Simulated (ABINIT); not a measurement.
## A GW chain in ABINIT: AgBr (Fm-3m)

How does a plane-wave GW calculation on AgBr (Fm-3m) run from the first input to the gap?

Method: PBE and many-body steps on it, plane waves, in ABINIT 10.8.3.

This is a report of a sequence of runs, with most program output left out.

The database entry behind the starting cell differs from later determinations by our own check (about 0.6 % short of the room-temperature cell), so it need not match the best structure at ambient conditions.

## Step 1: The structure

The structure is cubic, space group Fm-3m (No. 225). Conventional cell: a = 5.740 Å, b = 5.740 Å, c = 5.740 Å, α = 90.00°, β = 90.00°, γ = 90.00°. Nearest to Ag lie 6 Br at 2.87 Å. Nearest to Br lie 6 Ag at 2.87 Å. Farther neighbours and most contacts between anions are not listed.

The cell and positions come from the Crystallography Open Database and are kept as given unless a step says otherwise.

## Step 2: Ground state

This step: ABINIT 10.8.3; DFT, PBE with spin-orbit coupling, plane waves, norm-conserving pseudopotentials.

The ground-state density comes first.

Contents of run.abi:

```
acell 3*1.0 Angstrom
rprim 
  -0.000000000000 2.870150000000 2.870150000000
  2.870150000000 0.000000000000 2.870150000000
  2.870150000000 2.870150000000 0.000000000000
ntypat 2
znucl 47 35
natom 2
typat 1 2
xred 
  0.000000000000 0.000000000000 0.000000000000
  0.500000000000 0.500000000000 0.500000000000
pp_dirpath "pseudos"
pseudos "Ag.upf, Br.upf"
ecut 37
nspinor 2
ngkpt 6 6 6
nshiftk 1
shiftk 0 0 0
kptopt 1
chksymbreak 0
nband 36
occopt 1
tolvrs 1e-10
nstep 60
prtwf 0
optforces 0
optstress 0
indata_prefix "in"
outdata_prefix "out"
tmpdata_prefix "tmp"
```

Launch:

```
> OMP_NUM_THREADS=1 mpirun -n 8 abinit run.abi > log
```

Elapsed: 26 s, on 8 MPI ranks of Arm Neoverse V2, shared host; peak memory 0.72 GiB.

This step gave:

```yaml
total_energy: -4646.6663 eV
gap: 0.5878 eV
k_of_the_valence_top: 0.5, 0, 0
k_of_the_conduction_bottom: 0, 0, 0
least_direct_gap: 2.426 eV
```

The gap is indirect, with the least direct gap 1.84 eV higher.

## Step 3: Bands along the symmetry lines

The cheap functional maps the bands first; the places of the edges decide which points the dearer methods must see.

Contents of run.abi:

```
acell 3*1.0 Angstrom
rprim 
  -0.000000000000 2.870150000000 2.870150000000
  2.870150000000 0.000000000000 2.870150000000
  2.870150000000 2.870150000000 0.000000000000
ntypat 2
znucl 47 35
natom 2
typat 1 2
xred 
  0.000000000000 0.000000000000 0.000000000000
  0.500000000000 0.500000000000 0.500000000000
pp_dirpath "pseudos"
pseudos "Ag.upf, Br.upf"
ecut 37
nspinor 2
iscf -2
irdden 1
kptopt 0
nkpt 26
kpt 
  0.00000000 0.00000000 0.00000000
  0.12500000 0.00000000 0.12500000
  0.25000000 0.00000000 0.25000000
  0.37500000 0.00000000 0.37500000
  0.50000000 0.00000000 0.50000000
  0.53125000 0.06250000 0.53125000
  0.56250000 0.12500000 0.56250000
  0.59375000 0.18750000 0.59375000
  0.62500000 0.25000000 0.62500000
  0.37500000 0.37500000 0.75000000
  0.28125000 0.28125000 0.56250000
  0.18750000 0.18750000 0.37500000
  0.09375000 0.09375000 0.18750000
  0.00000000 0.00000000 0.00000000
  0.12500000 0.12500000 0.12500000
  0.25000000 0.25000000 0.25000000
  0.37500000 0.37500000 0.37500000
  0.50000000 0.50000000 0.50000000
  0.50000000 0.43750000 0.56250000
  0.50000000 0.37500000 0.62500000
  0.50000000 0.31250000 0.68750000
  0.50000000 0.25000000 0.75000000
  0.50000000 0.18750000 0.68750000
  0.50000000 0.12500000 0.62500000
  0.50000000 0.06250000 0.56250000
  0.50000000 0.00000000 0.50000000
istwfk *1
nband 42
nbdbuf 6
tolwfr 1e-08
nstep 40
prtwf 0
prtvol 0
indata_prefix "in"
outdata_prefix "out"
tmpdata_prefix "tmp"
```

Elapsed: 26 s, on 8 MPI ranks; peak memory 0.63 GiB.

This step gave:

```
gap                        : 0.5878 eV
k of the valence top       : 0.5, 0.5, 0.5
k of the conduction bottom : 0, 0, 0
least direct gap           : 2.426 eV
```

The gap is 0.588 eV, as in the run before at this level.

The electronic bands at the labelled points (eV, zero at the top of the highest filled band):

| point | band 23 | band 24 | band 25 | band 26 | band 27 | band 28 | band 29 | band 30 |
| --- | --- | --- | --- | --- | --- | --- | --- | --- |
| Γ | -1.84 | -1.84 | -1.84 | -1.84 | 0.59 | 0.59 | 9.81 | 9.81 |
| halfway | -1.78 | -1.78 | -1.68 | -1.68 | 3.20 | 3.20 | 6.60 | 6.60 |
| X | -2.29 | -2.29 | -2.18 | -2.18 | 1.52 | 1.52 | 6.98 | 6.98 |
| halfway | -2.09 | -2.09 | -2.02 | -2.02 | 1.93 | 1.93 | 6.98 | 6.98 |
| U | -2.01 | -2.01 | -1.27 | -1.27 | 2.88 | 2.88 | 6.74 | 6.74 |
| jump to K | -2.01 | -2.01 | -1.27 | -1.27 | 2.88 | 2.88 | 6.74 | 6.74 |
| halfway | -1.84 | -1.84 | -0.28 | -0.28 | 3.70 | 3.70 | 6.38 | 6.38 |
| Γ | -1.84 | -1.84 | -1.84 | -1.84 | 0.59 | 0.59 | 9.81 | 9.81 |
| halfway | -0.92 | -0.92 | -0.76 | -0.76 | 2.79 | 2.79 | 7.06 | 7.06 |
| L | -0.14 | -0.14 | 0.00 | 0.00 | 3.64 | 3.64 | 6.51 | 6.51 |
| halfway | -1.26 | -1.26 | -0.68 | -0.68 | 4.41 | 4.41 | 5.16 | 5.16 |
| W | -2.18 | -2.18 | -1.58 | -1.58 | 3.70 | 3.70 | 7.04 | 7.04 |
| halfway | -2.25 | -2.25 | -1.81 | -1.81 | 2.37 | 2.37 | 7.07 | 7.07 |
| X | -2.29 | -2.29 | -2.18 | -2.18 | 1.52 | 1.52 | 6.98 | 6.98 |

## Step 4: Empty states on the mesh, 4×4×4 mesh, 120 bands

The sums over transitions need many empty states on a uniform mesh; this step solves for them.

Contents of run.abi:

```
acell 3*1.0 Angstrom
rprim 
  -0.000000000000 2.870150000000 2.870150000000
  2.870150000000 0.000000000000 2.870150000000
  2.870150000000 2.870150000000 0.000000000000
ntypat 2
znucl 47 35
natom 2
typat 1 2
xred 
  0.000000000000 0.000000000000 0.000000000000
  0.500000000000 0.500000000000 0.500000000000
pp_dirpath "pseudos"
pseudos "Ag.upf, Br.upf"
ecut 37
nspinor 2
ngkpt 4 4 4
nshiftk 1
shiftk 0 0 0
kptopt 1
chksymbreak 0
iscf -2
irdden 1
istwfk *1
nband 120
nbdbuf 10
tolwfr 1e-09
nstep 60
prtvol 0
indata_prefix "in"
outdata_prefix "out"
tmpdata_prefix "tmp"
```

It took 33 s on 8 MPI ranks; peak memory 0.69 GiB; 4.4 min of CPU time.

This step gave:

```yaml
gap: 0.5878 eV
k_of_the_valence_top: 0.5, 0, 0
k_of_the_conduction_bottom: 0, 0, 0
least_direct_gap: 2.426 eV
k_points_computed: 8
lowest_point_of_the_top_converged_band_above_the_valence_top: 43.23 eV
```

On this mesh the gap is 0.588 eV.

## Step 5: Screening, 4×4×4 mesh, 110 bands, screening to 119.7 eV

The RPA dielectric matrix is built and inverted for each q.

This step: RPA screening on PBE with spin-orbit coupling, plane waves, norm-conserving pseudopotentials.

Edit run.abi of step 4 so:

```diff
@@ -21,10 +21,11 @@
 chksymbreak 0
-iscf -2
-irdden 1
 istwfk *1
-nband 120
-nbdbuf 10
-tolwfr 1e-09
-nstep 60
-prtvol 0
+occopt 1
+irdwfk 1
+optdriver 3
+nband 110
+ecuteps 4.4
+inclvkb 0
+awtr 1
+symchi 1
 indata_prefix "in"
```

Elapsed: 40 s, on 8 MPI ranks; peak memory 2.2 GiB; 5.3 min of CPU time.

This step gave:

| Item | Value |
| --- | --- |
| ε∞ with local fields, on this mesh, along the program's q direction | 6.856 |
| the same without local fields | 7.372 |
| plasma frequency | 27.53 eV |
| plane waves in the screening matrix | 137 |

Local fields lower ε∞ by 7 %. On a Γ-centred mesh this coarse the value itself is usually too large, while a short band sum pulls it down.

## Step 6: Self-energy, 4×4×4 mesh, 110 bands, screening to 119.7 eV

The self-energy is evaluated for the states that the input lists, and the levels follow from it, in one-shot runs by the linearised quasiparticle equation.

This step: G0W0 on PBE with spin-orbit coupling, plane waves, norm-conserving pseudopotentials.

Edit run.abi of step 5 so:

```diff
@@ -24,8 +24,17 @@
 irdwfk 1
-optdriver 3
+optdriver 4
 nband 110
+gwcalctyp 0
+ecutsigx 37
+symsigma 0
+nkptgw 2
+kptgw 
+  0.5000000000 0.0000000000 0.0000000000
+  0.0000000000 0.0000000000 0.0000000000
+bdgw 
+  23 30
+  23 32
 ecuteps 4.4
-inclvkb 0
-awtr 1
-symchi 1
+irdscr 1
+ppmodel 1
 indata_prefix "in"
```

The job ended after 49 s (8 MPI ranks; peak memory 2.4 GiB).

This step gave:

* G0W0 gap on the points computed: 1.473 eV
* starting gap on the mesh: 0.5878 eV
* k of the valence top: 0.5, 0, 0
* k of the conduction bottom: 0, 0, 0
* Z at the valence top: 0.8
* Z at the conduction bottom: 0.827
* least direct G0W0 gap on the computed points: 3.48 eV

The gap on the mesh goes from 0.59 eV to 1.47 eV, a correction of +0.89 eV.

Limits: finite bands, cutoff and mesh; screening head approximate; d shell near the gap, gap tends to lie low; coarse k mesh. v1 is the top filled band, c1 the lowest empty one. The levels before and after the correction (eV, zero at the valence-band top of each column):

|  | conduction bottom | valence top |
| --- | --- | --- |
| Kohn-Sham | 0.59 | 0.00 |
| G0W0 | 1.47 | 0.00 |

|  | level | energy (eV) |
| --- | --- | --- |
| Kohn-Sham | (0.5 0 0) v3 | -0.145 |
| Kohn-Sham | (0.5 0 0) v2-v1 | 0.000 |
| Kohn-Sham | (0.5 0 0) c1-c2 | 3.644 |
| Kohn-Sham | (0.5 0 0) c3 | 6.513 |
| Kohn-Sham | Γ v3-v2 | -1.838 |
| Kohn-Sham | Γ v1 | -1.838 |
| Kohn-Sham | Γ c1-c2 | 0.588 |
| Kohn-Sham | Γ c3 | 9.812 |
| G0W0 | (0.5 0 0) v3 | -0.140 |
| G0W0 | (0.5 0 0) v2-v1 | 0.000 |
| G0W0 | (0.5 0 0) c1-c2 | 4.312 |
| G0W0 | (0.5 0 0) c3 | 8.030 |
| G0W0 | Γ v3-v2 | -2.007 |
| G0W0 | Γ v1 | -2.012 |
| G0W0 | Γ c1-c2 | 1.473 |
| G0W0 | Γ c3 | 10.861 |

## Step 7: Where the time went

Times are wall times on 8 MPI ranks of Arm Neoverse V2, shared host, good to a factor of about two.

| step | time | share | memory (GiB) |
| --- | --- | --- | --- |
| ground state | 26 s | 15 % | 0.72 |
| bands along the symmetry lines | 26 s | 15 % | 0.63 |
| empty states on the mesh | 33 s | 19 % | 0.69 |
| screening | 40 s | 23 % | 2.2 |
| self-energy | 49 s | 28 % | 2.4 |

## Step 8: Summary of results

```
PBE gap              : 0.59 eV, indirect
G0W0 gap on the mesh : 1.47 eV
GW settings          : 4×4×4 mesh, 110 bands, screening to 119.7 eV, Godby-Needs plasmon pole
known limits         : not at the basis limit; screening head approximate; d shell near the gap, gap tends to lie low; coarse k mesh
```

**Reading.** G0W0 moves the gap on the mesh from 0.59 eV to 1.47 eV (+0.89 eV), with Z of 0.80 and 0.83 at the edges. Local fields lower the RPA ε∞ on this mesh from 7.37 to 6.86; a Γ-centred mesh this coarse tends to raise both, most where the direct gap is narrow, while a short band sum lowers them. Only 2 of the mesh's irreducible points were corrected, so a valley elsewhere could overtake. Bands and cutoff are finite, so the gap is not at the basis limit. The miss can reach some tenths of an eV and take either sign; the mesh is an error of its own. In the G0W0 run levels were corrected at 2 k points alone, so a gap called «on the mesh» is the least over those, and an edge elsewhere would be missed. The 4×4×4 mesh is coarse for this cell, which bears on the long-range parts of exchange and screening. The long-wavelength limit of the screening leaves out the non-local commutator, which shifts ε∞. A d shell, filled or nearly so, lies near the gap. One-shot GW converges very slowly in bands there, not always from below, and on a semilocal start the gap tends to come out low; starts rich in exact exchange can overshoot instead.

[Paths, hosts, dates, memory and timing lines, banners, echoed tables and standing remarks are left out of the program output.]

[Logs are printed without paths, hosts, clocks, repeated set-up lines and the standing remarks that a program may print on its own settings, such as how far it seeks lower states.]

[Runs of the session that timed out or met a known fault of the program may be left out.]

[Hosts, paths, dates, database ids (printed as entryN), source tags and the programs' standing remarks are cut or masked in the printed files.]

[G0W0 gaps are taken among the corrected bands and points alone; a level outside them can change the order at an edge.]

[Where the unnamed code stands beside ABINIT at settings called matched, ABINIT's density can come from a denser mesh and the files from another edition; pairs whose starting gaps differed by over 0.03 eV were left out, so agreement reads better than it is.]
